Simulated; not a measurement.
**Magnetic state of SrMnPF from several starts**

Does SrMnPF prefer parallel or opposed moments?

Program: an electronic-structure code. Level of theory: PBEsol; plane-wave spin-polarised DFT, collinear, default PAW files, self-consistent single point. Results are calculated unless marked as measured.

Report form: the programs' logs are mostly left out.

### 1. The starting structure

The structure is tetragonal, space group P4/nmm (No. 129). The conventional cell has a = 4.177 Å, b = 4.177 Å, c = 9.122 Å, α = 90.00°, β = 90.00°, γ = 90.00°. Sr has 4 F at 2.51 Å and 4 P at 3.39 Å nearest. Nearest to Mn lie 4 P at 2.58 Å. Nearest to P lie 4 Mn at 2.58 Å and 4 Sr at 3.39 Å. Nearest to F lie 4 Sr at 2.51 Å. Farther neighbours and most contacts between anions are not listed.

### 2. Start 1: ferro ++

The density is converged from the given moments; the state reached depends on that start.

All moments start parallel, the simplest order.

Contents of input.yaml:

```yaml
crystal:
  lattice:
    - [4.17743, 0.0, 0.0]
    - [0.0, 4.17743, 0.0]
    - [0.0, 0.0, 9.122368]
  atoms:
    - { symbol: Sr, position: [0.0, 0.5, 0.8475] }
    - { symbol: Sr, position: [0.5, 0.0, 0.1525] }
    - { symbol: Mn, position: [0.5, 0.5, 0.5], spin: 3.5 }
    - { symbol: Mn, position: [0.0, 0.0, 0.5], spin: 3.5 }
    - { symbol: P, position: [0.0, 0.5, 0.33457] }
    - { symbol: P, position: [0.5, 0.0, 0.66543] }
    - { symbol: F, position: [0.5, 0.5, 0.0] }
    - { symbol: F, position: [0.0, 0.0, 0.0] }
magnetization:
  spin_polarized: true
kpoints:
  mp_grid: { grid: [12, 12, 6] }
hamiltonian:
  xc: pbesol
scf:
  occupations: { method: fermi_dirac, width: 0.15 }
  lower_state_search: "off"
checkpoint:
  write: ground.run
  compress: false
  write_wavefunctions: false
  write_every: 100000
output:
  write_density: true
  write_potential: true
  elf: true
  volumetric_format: npy
```

Command:

```bash
> dft run input.yaml --threads 4 --pin off --max-ram 8192MiB --backend cpu --events-out ev --progress --plain --runs-dir out
```

It took 34 s on 4 threads of Intel Xeon 6975P-C (Granite Rapids), shared host; peak memory 1.4 GiB; 1.9 min of CPU time.

Site moment by atom:

```tsv
atom	site moment (μB)
Sr1	0.01
Sr2	0.01
Mn3	3.54
Mn4	3.54
P5	-0.04
P6	-0.04
F7	0.00
F8	0.00
```

The run ends ferromagnetic, with moments up to 3.54 μB.

Spin density in the ac plane at fractional y = 0.000, with atoms of Sr and Mn and P and F within 0.2 Å of it.

Values in e/Å³, 24 rows by 14 columns, each cell a mean:
```
0.0 0.0 0.0 0.0 0.0 0.0 0.0 0.0 0.0 0.0 0.0 0.0 0.0 0.0
0.0 0.0 0.0 0.0 0.0 0.0 0.0 0.0 0.0 0.0 0.0 0.0 0.0 0.0
0.0 0.0 0.0 0.0 0.0 0.0 0.0 0.0 0.0 0.0 0.0 0.0 0.0 0.0
0.0 0.0 0.0 0.0 0.0 0.0 0.0 0.0 0.0 0.0 0.0 0.0 0.0 0.0
0.0 0.0 0.0 0.0 0.0 0.0 0.0 0.0 0.0 0.0 0.0 0.0 0.0 0.0
0.0 0.0 0.0 0.0 0.0 0.0 0.0 0.0 0.0 0.0 0.0 0.0 0.0 0.0
0.0 0.0 0.0 0.0 0.0 0.0 0.0 0.0 0.0 0.0 0.0 0.0 0.0 0.0
0.0 0.0 0.0 0.0 0.0 0.0 0.0 0.0 0.0 0.0 0.0 0.0 0.0 0.0
0.1 0.1 0.0 0.0 0.0 0.0 0.0 0.0 0.0 0.0 0.0 0.0 0.0 0.1
0.4 0.3 0.1 0.0 0.0 0.0 0.0 0.0 0.0 0.0 0.0 0.0 0.1 0.3
2.2 1.3 0.3 0.1 0.0 0.0 0.0 0.0 0.0 0.0 0.0 0.1 0.6 1.5
6.2 3.5 0.8 0.2 0.0 0.0 0.0 0.0 0.0 0.0 0.1 0.3 1.5 4.3
4.2 2.3 0.6 0.2 0.0 0.0 0.0 0.0 0.0 0.0 0.1 0.2 1.1 2.9
0.9 0.5 0.2 0.1 0.0 0.0 0.0 0.0 0.0 0.0 0.0 0.1 0.3 0.6
0.2 0.1 0.1 0.0 0.0 0.0 0.0 0.0 0.0 0.0 0.0 0.0 0.1 0.1
0.0 0.0 0.0 0.0 0.0 0.0 0.0 0.0 0.0 0.0 0.0 0.0 0.0 0.0
0.0 0.0 0.0 0.0 0.0 0.0 0.0 0.0 0.0 0.0 0.0 0.0 0.0 0.0
0.0 0.0 0.0 0.0 0.0 0.0 0.0 0.0 0.0 0.0 0.0 0.0 0.0 0.0
0.0 0.0 0.0 0.0 0.0 0.0 0.0 0.0 0.0 0.0 0.0 0.0 0.0 0.0
0.0 0.0 0.0 0.0 0.0 0.0 0.0 0.0 0.0 0.0 0.0 0.0 0.0 0.0
0.0 0.0 0.0 0.0 0.0 0.0 0.0 0.0 0.0 0.0 0.0 0.0 0.0 0.0
0.0 0.0 0.0 0.0 0.0 0.0 0.0 0.0 0.0 0.0 0.0 0.0 0.0 0.0
0.0 0.0 0.0 0.0 0.0 0.0 0.0 0.0 0.0 0.0 0.0 0.0 0.0 0.0
0.0 0.0 0.0 0.0 0.0 0.0 0.0 0.0 0.0 0.0 0.0 0.0 0.0 0.0
```
Columns run along a (4.2 Å), rows up along c (9.1 Å). Atoms in or near the plane, at fractional coordinates: Sr at (0.50, 0.15), Mn at (0.00, 0.50), P at (0.50, 0.67), F at (0.00, 0.00).

Valence density in the ac plane at fractional y = 0.000, with atoms of Sr and Mn and P and F within 0.2 Å of it. It is the smooth field of the valence electrons, not physical close to the nuclei.

Ten steps, logarithmic in the rise over the least value, from '0' (0 e/Å³) to '9' (24 e/Å³), each cell a mean:
```
76310000000247
43100000000123
11000000000001
00000000000000
00000111110000
00001222211000
00012222221100
00112210222100
11112211222111
32112222222123
76321122111247
98521111111379
98420000001268
54210000000134
11000000000011
00000000000000
00000000000000
00001122210000
00002344431000
00013554542100
00013554542100
22112455432112
65211233211135
87420000001257
```
Columns run along a (4.2 Å), rows up along c (9.1 Å). Atoms in or near the plane, at fractional coordinates: Sr at (0.50, 0.15), Mn at (0.00, 0.50), P at (0.50, 0.67), F at (0.00, 0.00).

ELF in the ac plane at fractional y = 0.000, with atoms of Sr and Mn and P and F within 0.2 Å of it. It is the smooth field of the valence electrons, not physical close to the nuclei.

Values, 24 rows by 14 columns, each cell a mean:
```
0.68 0.77 0.76 0.54 0.13 0.03 0.01 0.01 0.01 0.03 0.28 0.62 0.80 0.74
0.78 0.74 0.57 0.31 0.07 0.02 0.02 0.02 0.02 0.03 0.13 0.38 0.66 0.76
0.42 0.35 0.18 0.07 0.04 0.07 0.15 0.17 0.12 0.06 0.04 0.09 0.26 0.38
0.07 0.06 0.05 0.08 0.24 0.43 0.59 0.62 0.55 0.38 0.16 0.07 0.05 0.06
0.03 0.05 0.16 0.37 0.65 0.78 0.85 0.86 0.83 0.76 0.55 0.31 0.10 0.05
0.09 0.16 0.41 0.65 0.82 0.87 0.89 0.89 0.89 0.86 0.77 0.60 0.29 0.13
0.15 0.25 0.54 0.74 0.84 0.80 0.54 0.45 0.65 0.82 0.82 0.70 0.42 0.22
0.18 0.27 0.56 0.75 0.80 0.54 0.04 0.01 0.18 0.66 0.80 0.71 0.43 0.24
0.14 0.19 0.42 0.68 0.80 0.61 0.12 0.06 0.28 0.70 0.78 0.62 0.31 0.17
0.25 0.20 0.21 0.44 0.73 0.76 0.62 0.54 0.69 0.77 0.64 0.36 0.18 0.22
0.66 0.54 0.26 0.20 0.47 0.65 0.70 0.70 0.69 0.62 0.34 0.19 0.37 0.58
0.88 0.77 0.42 0.17 0.23 0.39 0.49 0.50 0.46 0.35 0.17 0.21 0.58 0.81
0.81 0.70 0.37 0.16 0.16 0.23 0.27 0.28 0.26 0.21 0.13 0.20 0.51 0.74
0.44 0.35 0.19 0.14 0.17 0.18 0.18 0.18 0.18 0.18 0.15 0.14 0.25 0.38
0.15 0.14 0.15 0.17 0.17 0.15 0.12 0.11 0.13 0.16 0.18 0.17 0.14 0.14
0.15 0.16 0.17 0.16 0.11 0.07 0.05 0.05 0.05 0.08 0.13 0.16 0.17 0.16
0.16 0.15 0.12 0.08 0.05 0.07 0.14 0.16 0.11 0.06 0.06 0.09 0.14 0.16
0.11 0.09 0.05 0.05 0.23 0.48 0.67 0.70 0.61 0.42 0.13 0.05 0.07 0.10
0.05 0.04 0.04 0.19 0.66 0.83 0.82 0.79 0.84 0.81 0.48 0.13 0.03 0.04
0.03 0.03 0.06 0.38 0.83 0.83 0.43 0.24 0.62 0.84 0.72 0.25 0.03 0.03
0.20 0.13 0.06 0.31 0.82 0.82 0.35 0.15 0.57 0.84 0.67 0.20 0.07 0.16
0.66 0.56 0.22 0.12 0.58 0.83 0.80 0.76 0.83 0.81 0.36 0.11 0.37 0.60
0.78 0.80 0.63 0.23 0.16 0.50 0.77 0.81 0.70 0.40 0.10 0.33 0.75 0.80
0.52 0.72 0.78 0.51 0.08 0.07 0.20 0.25 0.14 0.05 0.20 0.61 0.80 0.66
```
Columns run along a (4.2 Å), rows up along c (9.1 Å). Atoms in or near the plane, at fractional coordinates: Sr at (0.50, 0.15), Mn at (0.00, 0.50), P at (0.50, 0.67), F at (0.00, 0.00).

### 3. Order 2, typed as antiferro +−

Now an order with opposed moments, at the same cutoff and smearing.

input.yaml, as its differences from that of step 2:

```diff
@@ -9,3 +9,3 @@
     - { symbol: Mn, position: [0.5, 0.5, 0.5], spin: 3.5 }
-    - { symbol: Mn, position: [0.0, 0.0, 0.5], spin: 3.5 }
+    - { symbol: Mn, position: [0.0, 0.0, 0.5], spin: -3.5 }
     - { symbol: P, position: [0.0, 0.5, 0.33457] }
@@ -28,6 +28 @@
   write_every: 100000
-output:
-  write_density: true
-  write_potential: true
-  elf: true
-  volumetric_format: npy
```

It took 52 s on 4 threads; peak memory 1.4 GiB.

Site moment by atom:

```tsv
atom	site moment (μB)
Sr1	0.00
Sr2	0.00
Mn3	3.65
Mn4	-3.65
P5	0.00
P6	0.00
F7	0.00
F8	0.00
```

The run ends antiferromagnetic, with moments up to 3.65 μB, 99.6 meV an atom below the first run in free energy.

### 4. Order 3, typed as antiferro q=(1/2,1/2,0) +−+−

Wavevectors q are in fractions of the reciprocal vectors of the first cell as typed.

This order needs a doubled cell of 16 atoms.

Contents of input.yaml:

```yaml
crystal:
  lattice:
    - [8.35486, 0.0, 0.0]
    - [4.17743, 4.17743, 0.0]
    - [0.0, 0.0, 9.122368]
  atoms:
    - { symbol: Sr, position: [0.75, 0.5, 0.8475] }
    - { symbol: Sr, position: [0.25, 0.5, 0.8475] }
    - { symbol: Sr, position: [0.25, 0.0, 0.1525] }
    - { symbol: Sr, position: [0.75, 0.0, 0.1525] }
    - { symbol: Mn, position: [0.0, 0.5, 0.5], spin: 3.5 }
    - { symbol: Mn, position: [0.5, 0.5, 0.5], spin: -3.5 }
    - { symbol: Mn, position: [0.0, 0.0, 0.5], spin: 3.5 }
    - { symbol: Mn, position: [0.5, 0.0, 0.5], spin: -3.5 }
    - { symbol: P, position: [0.75, 0.5, 0.33457] }
    - { symbol: P, position: [0.25, 0.5, 0.33457] }
    - { symbol: P, position: [0.25, 0.0, 0.66543] }
    - { symbol: P, position: [0.75, 0.0, 0.66543] }
    - { symbol: F, position: [0.0, 0.5, 0.0] }
    - { symbol: F, position: [0.5, 0.5, 0.0] }
    - { symbol: F, position: [0.0, 0.0, 0.0] }
    - { symbol: F, position: [0.5, 0.0, 0.0] }
magnetization:
  spin_polarized: true
kpoints:
  mp_grid: { grid: [6, 12, 6] }
hamiltonian:
  xc: pbesol
scf:
  occupations: { method: fermi_dirac, width: 0.15 }
  lower_state_search: "off"
checkpoint:
  write: ground.run
  compress: false
  write_wavefunctions: false
  write_every: 100000
```

The job ended after 50 s (4 threads; peak memory 3.5 GiB).

Site moment by atom:

```tsv
atom	site moment (μB)
Sr1	0.00
Sr2	0.00
Sr3	0.00
Sr4	0.00
Mn5	3.66
Mn6	-3.66
Mn7	3.66
Mn8	-3.66
P9	0.00
P10	0.00
P11	0.00
P12	0.00
F13	0.00
F14	0.00
F15	0.00
F16	0.00
```

The run ends antiferromagnetic, with moments up to 3.66 μB, 69.0 meV an atom below the first run in free energy.

### 5. Order 4, typed as antiferro q=(0,1/2,0) +−+−

A self-consistent run from these starting moments shows which magnetic state they lead to.

The cell is doubled to 16 atoms to hold this order.

This run holds the same structure in another cell (a 8.355 → 4.177 Å, b 5.908 → 8.355 Å, γ 45.0 → 90.0°).

Contents of input.yaml:

```yaml
crystal:
  lattice:
    - [4.17743, 0.0, 0.0]
    - [0.0, 8.35486, 0.0]
    - [0.0, 0.0, 9.122368]
  atoms:
    - { symbol: Sr, position: [0.0, 0.25, 0.8475] }
    - { symbol: Sr, position: [0.0, 0.75, 0.8475] }
    - { symbol: Sr, position: [0.5, 0.0, 0.1525] }
    - { symbol: Sr, position: [0.5, 0.5, 0.1525] }
    - { symbol: Mn, position: [0.5, 0.25, 0.5], spin: 3.5 }
    - { symbol: Mn, position: [0.5, 0.75, 0.5], spin: -3.5 }
    - { symbol: Mn, position: [0.0, 0.0, 0.5], spin: 3.5 }
    - { symbol: Mn, position: [0.0, 0.5, 0.5], spin: -3.5 }
    - { symbol: P, position: [0.0, 0.25, 0.33457] }
    - { symbol: P, position: [0.0, 0.75, 0.33457] }
    - { symbol: P, position: [0.5, 0.0, 0.66543] }
    - { symbol: P, position: [0.5, 0.5, 0.66543] }
    - { symbol: F, position: [0.5, 0.25, 0.0] }
    - { symbol: F, position: [0.5, 0.75, 0.0] }
    - { symbol: F, position: [0.0, 0.0, 0.0] }
    - { symbol: F, position: [0.0, 0.5, 0.0] }
magnetization:
  spin_polarized: true
kpoints:
  mp_grid: { grid: [12, 6, 6] }
hamiltonian:
  xc: pbesol
scf:
  occupations: { method: fermi_dirac, width: 0.15 }
  lower_state_search: "off"
checkpoint:
  write: ground.run
  compress: false
  write_wavefunctions: false
  write_every: 100000
```

Wall time 69 s (4 threads); peak memory 4.5 GiB; 4.5 min of CPU time.

The run ends antiferromagnetic, with moments up to 3.62 μB, 58.4 meV an atom below the first run in free energy.

### 6. Ranking

Lowest of the starts tried; no proof of the ground state. Ranking, by row:

```tsv
typed order	final state	order kept	energy over the lowest (meV an atom)	energy (meV a magnetic atom)	largest moment (μB)	net moment (μB a cell)	atoms
antiferro +-	antiferromagnetic	yes	0	0	3.651	0	8
antiferro q=(1/2,1/2,0) +-+-	antiferromagnetic	yes	30.52	122.1	3.66	0	16
antiferro q=(0,1/2,0) +-+-	antiferromagnetic	yes	41.18	164.7	3.62	0	16
ferro ++	ferromagnetic	yes	99.57	398.3	3.539	7.725	8
```

### 7. Against a Heisenberg model

Couplings from a run on the lowest state (constrained moments), for some of the shells:

```tsv
pair	distance (Å)	mean J (meV)	range within the shell (meV)
Mn–Mn	2.95	-53.4	0
Mn–Mn	4.18	-20.8	0
Mn–Mn	5.91	1.35	0
Mn–Mn	6.61	0.686	0
Mn–Mn	8.35	0.888	0
Mn–Mn	8.86	0.344	0
Mn–Mn	9.12	0.00794	0
Mn–Mn	9.34	0.155	0
```

With E = −Σ J e·e over ordered pairs, summed pair by pair out to 11.26 Å, the orders cost (meV a magnetic atom):

```tsv
typed order	self-consistent	from the couplings
antiferro +-	0.0	0.0
antiferro q=(1/2,1/2,0) +-+-	122.1	41.1
antiferro q=(0,1/2,0) +-+-	164.7	133.6
ferro ++	398.3	409.2
```

### 8. What came out

- lowest state found: antiferromagnetic (typed antiferro +−)
- largest site moment in that state: 3.65 μB
- net moment a cell in that state: 0 μB
- next state: antiferromagnetic, 122 meV a magnetic atom higher

**Reading.** Of the runs that finished, the antiferromagnetic state from the start «antiferro +−» lies lowest, with moments up to 3.65 μB, 122 meV a magnetic atom below the next, another antiferromagnetic state. The moments on Mn change by no more than 4 % between the orders, so they keep their size. A coupling run on the lowest state with moments reads a negative rotation (-0.041 meV a cell at q = (0.00, 0.00, -0.50) of its cell, a point of a coarse mesh), so another order, collinear or not, may lie lower; for orders in the ranking the self-consistent energies outweigh this reading. The couplings rank the orders as the self-consistent runs do; the largest miss is 80.9 meV, on an order at 122 meV.

What this leaves open: Only free energies at a smearing of 0.15 eV are compared; with states at the Fermi level the differences shift at zero width. Only the starts of this study were tried; further patterns, canted and longer-period orders are not in the ranking. The cell is a computed entry of a database, at its computed volume; whether it is the phase that this substance takes at low temperature was not checked, so the results belong to this structure alone. The program's own search for lower states was off in the run that this rests on.

[Logs and program files are shortened in this print: banners, set-up blocks, solver, clock and traceback lines can be left out without a mark of their own.]

[Logs are printed without paths, hosts, clocks, repeated set-up lines and the standing remarks that a program may print on its own settings, such as how far it seeks lower states.]

[Hosts, paths, dates, database ids (printed as entryN), source tags and the programs' standing remarks are cut or masked in the printed files.]

[Where a cell is said to come from a database of computed structures, the database is the Materials Project.]
